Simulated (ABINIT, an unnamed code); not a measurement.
Planning a run of ABINIT 10.8.3.22 (patched build) on KI (Pm-3m). The input:

```
acell 3*1.0 Angstrom
rprim 
  4.291196660000 0.000000000000 0.000000000000
  0.000000000000 4.291196660000 0.000000000000
  0.000000000000 0.000000000000 4.291196660000
ntypat 2
znucl 19 53
natom 2
typat 1 2
xred 
  0.000000000000 0.000000000000 0.000000000000
  0.500000000000 0.500000000000 0.500000000000
pp_dirpath "pseudos"
pseudos "K.upf, I.upf"
ecut 32
ngkpt 6 6 6
nshiftk 1
shiftk 0 0 0
kptopt 1
chksymbreak 0
nband 13
occopt 1
tolvrs 1e-10
nstep 60
prtwf 0
optforces 0
optstress 0
indata_prefix "in"
outdata_prefix "out"
tmpdata_prefix "tmp"
```

```sh
abinit run.abi > log
```

**Question.** Estimate wall time and host memory on 1 MPI rank of Arm Neoverse V2, shared host.

It took 27 s; on shared hardware allow 13 s to 54 s. Peak host memory was 0.09 GiB.

[Paths, hosts, dates, memory and timing lines, banners, echoed tables and standing remarks are left out of the program output.]

[Logs are printed without paths, hosts, clocks, repeated set-up lines and the standing remarks that a program may print on its own settings, such as how far it seeks lower states.]

[Runs of the session that timed out or met a known fault of the program may be left out.]

[Hosts, paths, dates, database ids (printed as entryN), source tags and the programs' standing remarks are cut or masked in the printed files.]

[G0W0 gaps are taken among the corrected bands and points alone; a level outside them can change the order at an edge.]

[Where the unnamed code stands beside ABINIT at settings called matched, ABINIT's density can come from a denser mesh and the files from another edition; pairs whose starting gaps differed by over 0.03 eV were left out, so agreement reads better than it is.]
